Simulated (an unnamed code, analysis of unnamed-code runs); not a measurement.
# A hop of O in SnO2 (P4_2/mnm), charge 0

How high is the barrier when O changes place in SnO2 (P4_2/mnm)? The case: V_O hop (2.9 Å), charge 0, in a cell of 72 host atoms with 1 O taken out.

Program: the unnamed code. Level of theory: plane-wave PAW DFT, PBEsol; nudged elastic band between two relaxed defect structures. Results are calculated unless marked as measured.

## Step 1: Set-up

The cell holds 71 atoms: 24 Sn and 47 O. Cell: a = 9.537 Å, b = 9.537 Å, c = 9.637 Å, α = 90.0°, β = 90.0°, γ = 90.0°. It derives from SnO2 (space group P4_2/mnm). Nearest the centre at fractional (0.375, 0.472, 0.417): O12 at 1.46 Å, Sn61 at 1.46 Å, O44 at 2.36 Å, Sn7 at 2.56 Å, O22 at 2.70 Å, O18 at 2.70 Å, Sn67 at 2.70 Å, O28 at 2.85 Å.

The cell's shortest repeat is 9.5 Å.

## Step 2: Relaxation of the start point, charge 0

A barrier is counted from a minimum, so both ends are relaxed first. Small random displacements break the symmetry of the ideal sites, so that the defect can distort if it gains by it.

q0.start/input.yaml reads:

```yaml
crystal:
  lattice:
    - [9.53680188, 0.0, 0.0]
    - [0.0, 9.53680188, 0.0]
    - [0.0, 0.0, 9.63728464]
  atoms:
    - { symbol: Sn, position: [0.25, 0.25, 0.16666667] }
    - { symbol: Sn, position: [0.0, 0.0, 0.0] }
    - { symbol: O, position: [0.09687292, 0.40312708, 0.16666667] }
    - { symbol: O, position: [0.40312708, 0.09687292, 0.16666667] }
    - { symbol: O, position: [0.15312708, 0.15312708, 0.0] }
    - { symbol: O, position: [0.34687292, 0.34687292, 0.0] }
    - { symbol: Sn, position: [0.25, 0.25, 0.5] }
    - { symbol: Sn, position: [0.0, 0.0, 0.33333333] }
    - { symbol: O, position: [0.09687292, 0.40312708, 0.5] }
    - { symbol: O, position: [0.40312708, 0.09687292, 0.5] }
    - { symbol: O, position: [0.15312708, 0.15312708, 0.33333333] }
    - { symbol: O, position: [0.34687292, 0.34687292, 0.33333333] }
    - { symbol: Sn, position: [0.25, 0.25, 0.83333333] }
    - { symbol: Sn, position: [0.0, 0.0, 0.66666667] }
    - { symbol: O, position: [0.09687292, 0.40312708, 0.83333333] }
    - { symbol: O, position: [0.40312708, 0.09687292, 0.83333333] }
    - { symbol: O, position: [0.15312708, 0.15312708, 0.66666667] }
    - { symbol: O, position: [0.34687292, 0.34687292, 0.66666667] }
    - { symbol: Sn, position: [0.25, 0.75, 0.16666667] }
    - { symbol: Sn, position: [0.0, 0.5, 0.0] }
    - { symbol: O, position: [0.09687292, 0.90312708, 0.16666667] }
    - { symbol: O, position: [0.40312708, 0.59687292, 0.16666667] }
    - { symbol: O, position: [0.15312708, 0.65312708, 0.0] }
    - { symbol: O, position: [0.34687292, 0.84687292, 0.0] }
    - { symbol: Sn, position: [0.25, 0.75, 0.5] }
    - { symbol: Sn, position: [0.0, 0.5, 0.33333333] }
    - { symbol: O, position: [0.09687292, 0.90312708, 0.5] }
    - { symbol: O, position: [0.15312708, 0.65312708, 0.33333333] }
    - { symbol: O, position: [0.34687292, 0.84687292, 0.33333333] }
    - { symbol: Sn, position: [0.25, 0.75, 0.83333333] }
    - { symbol: Sn, position: [0.0, 0.5, 0.66666667] }
    - { symbol: O, position: [0.09687292, 0.90312708, 0.83333333] }
    - { symbol: O, position: [0.40312708, 0.59687292, 0.83333333] }
    - { symbol: O, position: [0.15312708, 0.65312708, 0.66666667] }
    - { symbol: O, position: [0.34687292, 0.84687292, 0.66666667] }
    - { symbol: Sn, position: [0.75, 0.25, 0.16666667] }
    - { symbol: Sn, position: [0.5, 0.0, 0.0] }
    - { symbol: O, position: [0.59687292, 0.40312708, 0.16666667] }
    - { symbol: O, position: [0.90312708, 0.09687292, 0.16666667] }
    - { symbol: O, position: [0.65312708, 0.15312708, 0.0] }
    - { symbol: O, position: [0.84687292, 0.34687292, 0.0] }
    - { symbol: Sn, position: [0.75, 0.25, 0.5] }
    - { symbol: Sn, position: [0.5, 0.0, 0.33333333] }
    - { symbol: O, position: [0.59687292, 0.40312708, 0.5] }
    - { symbol: O, position: [0.90312708, 0.09687292, 0.5] }
    - { symbol: O, position: [0.65312708, 0.15312708, 0.33333333] }
    - { symbol: O, position: [0.84687292, 0.34687292, 0.33333333] }
    - { symbol: Sn, position: [0.75, 0.25, 0.83333333] }
    - { symbol: Sn, position: [0.5, 0.0, 0.66666667] }
    - { symbol: O, position: [0.59687292, 0.40312708, 0.83333333] }
    - { symbol: O, position: [0.90312708, 0.09687292, 0.83333333] }
    - { symbol: O, position: [0.65312708, 0.15312708, 0.66666667] }
    - { symbol: O, position: [0.84687292, 0.34687292, 0.66666667] }
    - { symbol: Sn, position: [0.75, 0.75, 0.16666667] }
    - { symbol: Sn, position: [0.5, 0.5, 0.0] }
    - { symbol: O, position: [0.59687292, 0.90312708, 0.16666667] }
    - { symbol: O, position: [0.90312708, 0.59687292, 0.16666667] }
    - { symbol: O, position: [0.65312708, 0.65312708, 0.0] }
    - { symbol: O, position: [0.84687292, 0.84687292, 0.0] }
    - { symbol: Sn, position: [0.75, 0.75, 0.5] }
    - { symbol: Sn, position: [0.5, 0.5, 0.33333333] }
    - { symbol: O, position: [0.59687292, 0.90312708, 0.5] }
    - { symbol: O, position: [0.90312708, 0.59687292, 0.5] }
    - { symbol: O, position: [0.65312708, 0.65312708, 0.33333333] }
    - { symbol: O, position: [0.84687292, 0.84687292, 0.33333333] }
    - { symbol: Sn, position: [0.75, 0.75, 0.83333333] }
    - { symbol: Sn, position: [0.5, 0.5, 0.66666667] }
    - { symbol: O, position: [0.59687292, 0.90312708, 0.83333333] }
    - { symbol: O, position: [0.90312708, 0.59687292, 0.83333333] }
    - { symbol: O, position: [0.65312708, 0.65312708, 0.66666667] }
    - { symbol: O, position: [0.84687292, 0.84687292, 0.66666667] }
basis:
  ecutwfc: 420
  xc_grid: 2
hamiltonian:
  xc: pbesol
kpoints:
  mp_grid: { grid: [1, 1, 1], shift: [0.25, 0.25, 0.25] }
scf:
  occupations: { method: fixed }
  max_iter: 150
output:
  forces: true
relax:
  f_tol: 0.02
  max_steps: 70
  random_displacement: { amplitude: 0.03, seed: 207 }
```

The run is started by

```bash
$ dft run input.yaml --threads 4 --pin off --max-ram 14131MiB --backend cpu --events-out ev --progress --plain --runs-dir out
```

Numbers of over 12 decimals in the logs are rounded to 6 here.

What it wrote:

```text
[... repeated set-up lines and file paths are left out, and long positions are rounded to six places ...]
The last accepted step is kept in <dir> (removed where the run ends without a failure and the disk answers)
Engine: dft, aarch64-unknown-linux-gnu
Pseudopotentials: kind: paw
Pseudopotential: Sn, paw, valence charge 14, recommended cutoff 420 eV (normal), Sn.paw
Pseudopotential: O, paw, valence charge 6, recommended cutoff 420 eV (normal), O.paw
Functional definition: PBEsol
  exchange = pbesol_x
  correlation = pbesol_c
Crystal: 71 atoms, lattice volume = 876.517 Å³
Basis set: ecut = 420 eV, 17113 PW (Γ), exchange–correlation on 128×128×144 points (8 copies of the dense FFT grid, shifted against one another)
Bands: 380, of which v1, the nominal top of the filled ones, is band 309 counted from 1 (308 counted from 0)
Symmetry: 1 space group operations
k-points: 1
Non-local potential: Sn, projectors of the file, l = 0: 2, l = 1: 2, l = 2: 2, l = 3: 2
Non-local potential: O, projectors of the file, l = 0: 2, l = 1: 2, l = 2: 1
PAW form: soft (Blöchl's): semilocal exchange-correlation on the pseudo side does not see the compensation charge
PAW frozen core: Sn, regenerated for the run's functional, and the local potential with it (the file was generated under x = pbe(κ = 0.804, μ = 0.219515), c = pbe(β = 0.066725))
PAW frozen core: O, regenerated for the run's functional, and the local potential with it (the file was generated under x = pbe(κ = 0.804, μ = 0.219515), c = pbe(β = 0.066725))
PAW one-centre angular grid: Sn, 590 points (default); XC on 64 Gauss nodes
PAW one-centre angular grid: O, 110 points (default); XC on 64 Gauss nodes
Initial density: superposition of atomic densities (neutral atoms: chi_scale 0, normalization atom), corrected by the library's trained network
Initial wavefunctions: pseudopotential atomic-orbital guess
Functional: x = pbesol(κ = 0.804, μ = 0.123457), c = pbesol(β = 0.046)
SCF iter   1: F=—  HF=-169154.549085 eV  |F-HF|=—  |Δ(HF+E_count)|=         —  Δρ=1.65e-2  dr2=2.06e0  ethr=1.77e-3  ⟨swp⟩=4.0  Hψ=1230  notcnv=0  defer=69
preconditioner: auto → Resta (q_TF=auto, 2.574 Å⁻¹)  ε∞=3.6  [insulator: Δε(μ)=1.439 eV  Ē_g=19.277 eV  n_scr=250 (ndim 8)  ℏωp=31.2 eV  f_vac=0.029  ε∞_Penn≈3.6]
SCF iter   2: F=—  HF=-169154.013289 eV  |F-HF|=—  |Δ(HF+E_count)|=   5.36e-1  Δρ=3.12e-3  dr2=3.97e-2  ethr=3.33e-4  ⟨swp⟩=2.0  Hψ=540  notcnv=0  defer=69
SCF iter   3: F=—  HF=-169154.007725 eV  |F-HF|=—  |Δ(HF+E_count)|=   5.56e-3  Δρ=1.37e-3  dr2=1.00e-2  ethr=6.42e-6  ⟨swp⟩=2.0  Hψ=604  notcnv=0  defer=69
SCF iter   4: F=—  HF=-169154.007737 eV  |F-HF|=—  |Δ(HF+E_count)|=   1.23e-5  Δρ=5.39e-4  dr2=2.04e-3  ethr=1.62e-6  ⟨swp⟩=3.0  Hψ=627  notcnv=0  defer=69
SCF iter   5: F=—  HF=-169154.008784 eV  |F-HF|=—  |Δ(HF+E_count)|=   1.05e-3  Δρ=2.31e-4  dr2=4.52e-4  ethr=3.30e-7  ⟨swp⟩=2.0  Hψ=500  notcnv=0  defer=68
SCF iter   6: F=—  HF=-169154.008766 eV  |F-HF|=—  |Δ(HF+E_count)|=   1.77e-5  Δρ=4.83e-5  dr2=1.69e-5  ethr=7.31e-8  ⟨swp⟩=2.0  Hψ=453  notcnv=0  defer=67
SCF iter   7: F=-169154.008777 eV  HF=-169154.008784 eV  |F-HF|=6.17e-6  |Δ(HF+E_count)|=   1.76e-5  Δρ=3.29e-5  dr2=8.22e-6  ethr=1.62e-9  ⟨swp⟩=4.0  Hψ=1144  notcnv=0
SCF 1 converged in 7 iterations: F = -169154.008777 eV  dr2 = 8.22e-6
  greatest PAW one-centre occupation: 0.997 electrons in one spin orbital (limit 2), on the Sn atom at site 48 (counted from 0), in its partial waves of l = 2
relax step   1: F+E_penalty+E_count = -169154.00877747 eV  Δ(F+E_penalty+E_count) = +0.000e0 eV  max|allowed force component| = 1.079e0 eV/Å  Δτ_max = 0.0000 Å  (7 SCF iters, dr2 threshold 1.00e-5 eV, accepted)
[... the SCF cycles and remarks between the steps are left out from here to the last step ...]
relax step   2: F+E_penalty+E_count = -169154.45284399 eV  Δ(F+E_penalty+E_count) = -4.441e-1 eV  max|allowed force component| = 3.660e-1 eV/Å  Δτ_max = 0.0541 Å  (6 SCF iters, dr2 threshold 7.27e-5 eV, accepted)
relax step   3: F+E_penalty+E_count = -169154.53709233 eV  Δ(F+E_penalty+E_count) = -8.425e-2 eV  max|allowed force component| = 3.508e-2 eV/Å  Δτ_max = 0.0347 Å  (7 SCF iters, dr2 threshold 8.37e-6 eV, accepted)
relax step   4: F+E_penalty+E_count = -169154.53783676 eV  Δ(F+E_penalty+E_count) = -7.444e-4 eV  max|allowed force component| = 2.197e-2 eV/Å  Δτ_max = 0.0049 Å  (7 SCF iters, accepted)
SCF iter   1: F=—  HF=-169154.537391 eV  |F-HF|=—  |Δ(HF+E_count)|=         —  Δρ=4.00e-4  dr2=7.62e-4  ethr=9.74e-7  ⟨swp⟩=3.0  Hψ=731  notcnv=0  defer=69
SCF iter   2: F=—  HF=-169154.537147 eV  |F-HF|=—  |Δ(HF+E_count)|=   2.44e-4  Δρ=1.74e-4  dr2=1.11e-4  ethr=1.23e-7  ⟨swp⟩=2.0  Hψ=721  notcnv=0  defer=68
SCF iter   3: F=—  HF=-169154.537102 eV  |F-HF|=—  |Δ(HF+E_count)|=   4.47e-5  Δρ=6.10e-5  dr2=2.45e-5  ethr=1.79e-8  ⟨swp⟩=2.0  Hψ=625  notcnv=0  defer=64
SCF iter   4: F=—  HF=-169154.538143 eV  |F-HF|=—  |Δ(HF+E_count)|=   1.04e-3  Δρ=2.21e-5  dr2=3.69e-6  ethr=3.96e-9  ⟨swp⟩=2.0  Hψ=579  notcnv=0  defer=64
SCF iter   5: F=—  HF=-169154.538143 eV  |F-HF|=—  |Δ(HF+E_count)|=   1.21e-8  Δρ=6.49e-6  dr2=4.10e-7  ethr=5.98e-10  ⟨swp⟩=2.0  Hψ=579  notcnv=0  defer=64
SCF iter   6: F=—  HF=-169154.538143 eV  |F-HF|=—  |Δ(HF+E_count)|=   1.94e-8  Δρ=4.45e-6  dr2=1.52e-7  ethr=1.62e-11  ⟨swp⟩=4.0  Hψ=1144  notcnv=0
SCF iter   7: F=-169154.538143 eV  HF=-169154.538143 eV  |F-HF|=4.77e-9  |Δ(HF+E_count)|=   2.38e-8  Δρ=8.21e-7  dr2=5.19e-9  ethr=1.62e-11  ⟨swp⟩=4.0  Hψ=1095  notcnv=0
SCF 5 converged in 7 iterations: F = -169154.538143 eV  dr2 = 5.19e-9
relax step   5: F+E_penalty+E_count = -169154.53814281 eV  Δ(F+E_penalty+E_count) = -3.060e-4 eV  max|allowed force component| = 1.580e-2 eV/Å  Δτ_max = 0.0053 Å  (7 SCF iters, accepted)
SCF converged after 7 iterations
Free energy (F): -169154.538143 eV
Harris-Foulkes:  -169154.538143 eV  (|F-HF|=4.77e-9)
Internal energy: -169154.538143 eV  (E = F + TS)
E sigma→0 (E₀):  -169154.538143 eV
Fermi energy:    10.007763 eV
--- Per-component energies (eV) ---
  E_band       = -1686.667760
  E_kinetic    = 12775.984987
  E_local      = -34885.017370  (includes V_loc(G=0)·N_el)
  E_nonlocal   = 1617.026826
  E_hartree    = 18030.348670
  E_xc         = -12453.418838
  E_vxc        = -6648.711911  (∫ρ·V_xc dr)
  E_paw        = -104994.632977  (= ΣΔE_a)
  E_vpaw       = -10606.763928  (= ΣTr[D̂ρ^β])
  E_aug_tail   = 0.116290  (compensation charges beyond the density's cutoff)
  E_ewald      = -49253.440417
  E_core_change = 8.494686  (= ΣΔE_core)
  E_smearing   = -0.000000  (= −TS)
  E_closure    = 0.000000  (closes the sum)
  Σ components = -169154.538143   (vs F -169154.538143, Δ=0.00e0)
--- Forces (eV/Å), atoms counted from 1 ---
  atom   1  Sn     0.00302659    -0.00072557    -0.00196099
  atom   2  Sn     0.00084462    -0.00107201     0.00068710
  [... 4 atoms left out ...]
  atom   7  Sn    -0.00022685     0.00057393     0.00349349
  [... 1 atom left out ...]
  atom   9  O     -0.00064939     0.00134532    -0.00163770
  [... 2 atoms left out ...]
  atom  12  O     -0.00129262    -0.00247871    -0.00334743
  [... 5 atoms left out ...]
  atom  18  O     -0.00187786    -0.00171093     0.00186103
  [... 3 atoms left out ...]
  atom  22  O      0.00029840    -0.00014167    -0.00430904
  [... 2 atoms left out ...]
  atom  25  Sn    -0.01579712     0.01279309     0.00293315
  [... 2 atoms left out ...]
  atom  28  O      0.00518387    -0.00335561     0.00311895
  [... 15 atoms left out ...]
  atom  44  O      0.00632142    -0.00677475     0.00328899
  [... 16 atoms left out ...]
  atom  61  Sn    -0.00571570     0.00824467     0.00260826
  [... 5 atoms left out ...]
  atom  67  Sn    -0.00014989     0.00176047     0.00027293
  [... 4 atoms left out ...]
  max |Σ_I F_I| component: 1.89e-5 eV/Å
--- Relaxed structure (5 steps of the walk, 5 accepted, 0 SCFs on fresh bases) ---
  F+E_penalty+E_count = -169154.53814281 eV   max|allowed force component| = 1.580e-2 eV/Å
  atoms:
    - { symbol: Sn, position: [0.249643, 0.250221, 0.166581] }
    - { symbol: Sn, position: [0.000243, 0.000134, -6.159448725872295e-5] }
    [... 4 atoms left out ...]
    - { symbol: Sn, position: [0.248537, 0.247948, 0.500022] }
    [... 1 atom left out ...]
    - { symbol: O, position: [0.096020, 0.401974, 0.499942] }
    [... 2 atoms left out ...]
    - { symbol: O, position: [0.344076, 0.348246, 0.334869] }
    [... 5 atoms left out ...]
    - { symbol: O, position: [0.343874, 0.348971, 0.665149] }
    [... 3 atoms left out ...]
    - { symbol: O, position: [0.403337, 0.598023, 0.165068] }
    [... 2 atoms left out ...]
    - { symbol: Sn, position: [0.249776, 0.750582, 0.499976] }
    [... 2 atoms left out ...]
    - { symbol: O, position: [0.157045, 0.649510, 0.333735] }
    [... 15 atoms left out ...]
    - { symbol: O, position: [0.597136, 0.403229, 0.499904] }
    [... 16 atoms left out ...]
    - { symbol: Sn, position: [0.497853, 0.502269, 0.334864] }
    [... 5 atoms left out ...]
    - { symbol: Sn, position: [0.497881, 0.502731, 0.664867] }
    [... 4 atoms left out ...]
```

Run time: 82 s. Hardware: 4 threads of Arm Neoverse V1, shared host; peak memory 1.8 GiB.

Relaxation path:

```csv
step,energy less that of the first step (eV),largest force component (eV/Å)
1,0.0000,1.0785
2,-0.4441,0.3660
3,-0.5283,0.0351
4,-0.5291,0.0220
5,-0.5294,0.0158
```

The atoms that moved most (Å, from the sites as typed, ahead of the random displacement, the mean shift of all atoms taken out):

```csv
atom,dx,dy,dz,length
O29,0.043,-0.042,0.008,0.061
O34,0.042,-0.043,-0.007,0.061
O28,0.036,-0.037,0.004,0.052
O35,0.036,-0.036,-0.004,0.051
O64,-0.018,0.030,0.014,0.038
O18,-0.030,0.018,-0.014,0.037
Sn67,-0.021,0.024,-0.017,0.036
O12,-0.028,0.011,0.015,0.034
```

Neighbours of O12 at the end:

```csv
atom,distance (Å)
Sn7,2.068
Sn61,2.076
Sn1,2.077
O11,2.612
O9,2.897
O3,2.915
O38,2.933
O44,2.938
O10,2.939
O4,2.944
O22,2.945
```

Numbers from this step:

| Quantity | Value |
| --- | --- |
| free energy | -169154.5381 eV |
| r.m.s. move of the farther half of the atoms | 0.01017 Å |
| largest move from the ideal geometry of this structure, a common shift of the far atoms taken out | 0.06132 Å |

The relaxation gained 0.529 eV and ended with a largest force component of 0.016 eV/Å.

## Step 3: Relaxation of the end point, charge 0

The end point is relaxed in the same cell and settings, so that the two energies compare. Atoms more than 3.2 Å from the middle of the hop start where the first relaxation left them, the nearer ones on or close to their ideal places, with small random displacements.

q0.end/input.yaml reads:

```yaml
crystal:
  lattice:
    - [9.53680188, 0.0, 0.0]
    - [0.0, 9.53680188, 0.0]
    - [0.0, 0.0, 9.63728464]
  atoms:
    - { symbol: Sn, position: [0.24955824, 0.24973621, 0.1666396] }
    - { symbol: Sn, position: [0.00015819, -0.00035011, -2.75e-06] }
[... 4 atom lines left out ...]
    - { symbol: Sn, position: [0.25, 0.25, 0.5] }
[... 1 atom line left out ...]
    - { symbol: O, position: [0.09687292, 0.40312708, 0.5] }
[... 2 atom lines left out ...]
    - { symbol: O, position: [0.402986, 0.597014, 0.5] }
[... 5 atom lines left out ...]
    - { symbol: O, position: [0.34687292, 0.34687292, 0.66666667] }
[... 3 atom lines left out ...]
    - { symbol: O, position: [0.40312708, 0.59687292, 0.16666667] }
[... 2 atom lines left out ...]
    - { symbol: Sn, position: [0.25, 0.75, 0.5] }
[... 2 atom lines left out ...]
    - { symbol: O, position: [0.15312708, 0.65312708, 0.33333333] }
[... 9 atom lines left out ...]
    - { symbol: O, position: [0.59573113, 0.4041442, 0.16932674] }
[... 5 atom lines left out ...]
    - { symbol: O, position: [0.59687292, 0.40312708, 0.5] }
[... 16 atom lines left out ...]
    - { symbol: Sn, position: [0.5, 0.5, 0.33333333] }
[... 2 atom lines left out ...]
    - { symbol: O, position: [0.65127077, 0.65603324, 0.33480799] }
[... 2 atom lines left out ...]
    - { symbol: Sn, position: [0.5, 0.5, 0.66666667] }
[... 3 atom lines left out ...]
    - { symbol: O, position: [0.84793791, 0.84717754, 0.66701555] }
basis:
  ecutwfc: 420
  xc_grid: 2
hamiltonian:
  xc: pbesol
kpoints:
  mp_grid: { grid: [1, 1, 1], shift: [0.25, 0.25, 0.25] }
scf:
  occupations: { method: fixed }
  max_iter: 150
output:
  forces: true
relax:
  f_tol: 0.02
  max_steps: 70
  random_displacement: { amplitude: 0.01, seed: 207 }
```

What it wrote:

```text
[...]
Crystal: 71 atoms, lattice volume = 876.517 Å³
Basis set: ecut = 420 eV, 17113 PW (Γ), exchange–correlation on 128×128×144 points (8 copies of the dense FFT grid, shifted against one another)
Bands: 380, of which v1, the nominal top of the filled ones, is band 309 counted from 1 (308 counted from 0)
Symmetry: 1 space group operations
k-points: 1
[...]
SCF iter   1: F=—  HF=-169154.919162 eV  |F-HF|=—  |Δ(HF+E_count)|=         —  Δρ=1.65e-2  dr2=2.00e0  ethr=1.77e-3  ⟨swp⟩=4.0  Hψ=1231  notcnv=0  defer=69
[...]
SCF iter   7: F=-169154.388971 eV  HF=-169154.388977 eV  |F-HF|=5.72e-6  |Δ(HF+E_count)|=   1.69e-5  Δρ=3.12e-5  dr2=7.41e-6  ethr=1.62e-9  ⟨swp⟩=4.0  Hψ=1144  notcnv=0
SCF 1 converged in 7 iterations: F = -169154.388971 eV  dr2 = 7.41e-6
[...]
F+E_penalty+E_count = -169154.57898885 eV   max|allowed force component| = 1.319e-2 eV/Å
  atoms:
    - { symbol: Sn, position: [0.252233, 0.251832, 0.168627] }
    - { symbol: Sn, position: [0.000963, 0.000626, 1.9314343599964434e-5] }
[...]
- { symbol: Sn, position: [0.252250, 0.251923, 0.498095] }
    [... 1 atom left out ...]
    - { symbol: O, position: [0.098896, 0.406407, 0.498270] }
[...]
- { symbol: O, position: [0.399236, 0.592558, 0.498999] }
[...]
- { symbol: O, position: [0.347298, 0.346967, 0.668329] }
[...]
- { symbol: O, position: [0.398610, 0.591837, 0.167763] }
[...]
- { symbol: Sn, position: [0.248977, 0.750010, 0.499994] }
[...]
- { symbol: O, position: [0.151696, 0.653972, 0.333355] }
    [... 15 atoms left out ...]
    - { symbol: O, position: [0.592942, 0.398831, 0.498992] }
    [... 16 atoms left out ...]
    - { symbol: Sn, position: [0.502292, 0.501921, 0.333445] }
    [... 5 atoms left out ...]
    - { symbol: Sn, position: [0.499690, 0.499322, 0.667306] }
    [... 4 atoms left out ...]
[key lines of the parts left out:]
SCF converged after 7 iterations
Free energy (F): -169154.578989 eV
Fermi energy:    10.018006 eV
```

Elapsed: 82 s, on 4 threads; peak memory 1.8 GiB.

Step by step:

```csv
step,energy less that of the first step (eV),largest force component (eV/Å)
1,0.0000,0.6916
2,-0.1627,0.1632
3,-0.1885,0.0317
4,-0.1898,0.0235
5,-0.1900,0.0132
```

The atoms that moved most (Å, from the sites as typed, ahead of the random displacement):

```csv
atom,dx,dy,dz,length
O38,-0.034,-0.057,-0.015,0.068
O34,-0.043,0.050,0.013,0.067
O22,-0.043,-0.049,0.011,0.066
O12,-0.036,-0.043,-0.009,0.057
O44,-0.038,-0.042,-0.010,0.057
O10,0.039,0.029,-0.017,0.052
O4,0.044,0.022,0.007,0.050
O3,0.024,0.037,0.022,0.050
```

Neighbours of O12 at the end:

```csv
atom,distance (Å)
Sn61,2.064
Sn25,2.076
Sn67,2.083
O44,2.613
O18,2.897
O28,2.909
O34,2.912
O29,2.931
O35,2.950
O70,2.958
O64,2.959
```

This step gave:

```
free energy                                                                                       : -169154.5790 eV
r.m.s. move of the farther half of the atoms                                                      : 0.01412 Å
largest move from the ideal geometry of this structure, a common shift of the far atoms taken out : 0.06873 Å
```

The relaxation gained 0.190 eV and ended with a largest force component of 0.013 eV/Å. The end lies 0.041 eV below the start.

(Part 1 of 3 ends here.)

[Logs are printed without paths, hosts, clocks, repeated set-up lines and the standing remarks that a program may print on its own settings, such as how far it seeks lower states.]

[Hosts, paths, dates, database ids (printed as entryN), source tags and the programs' standing remarks are cut or masked in the printed files.]
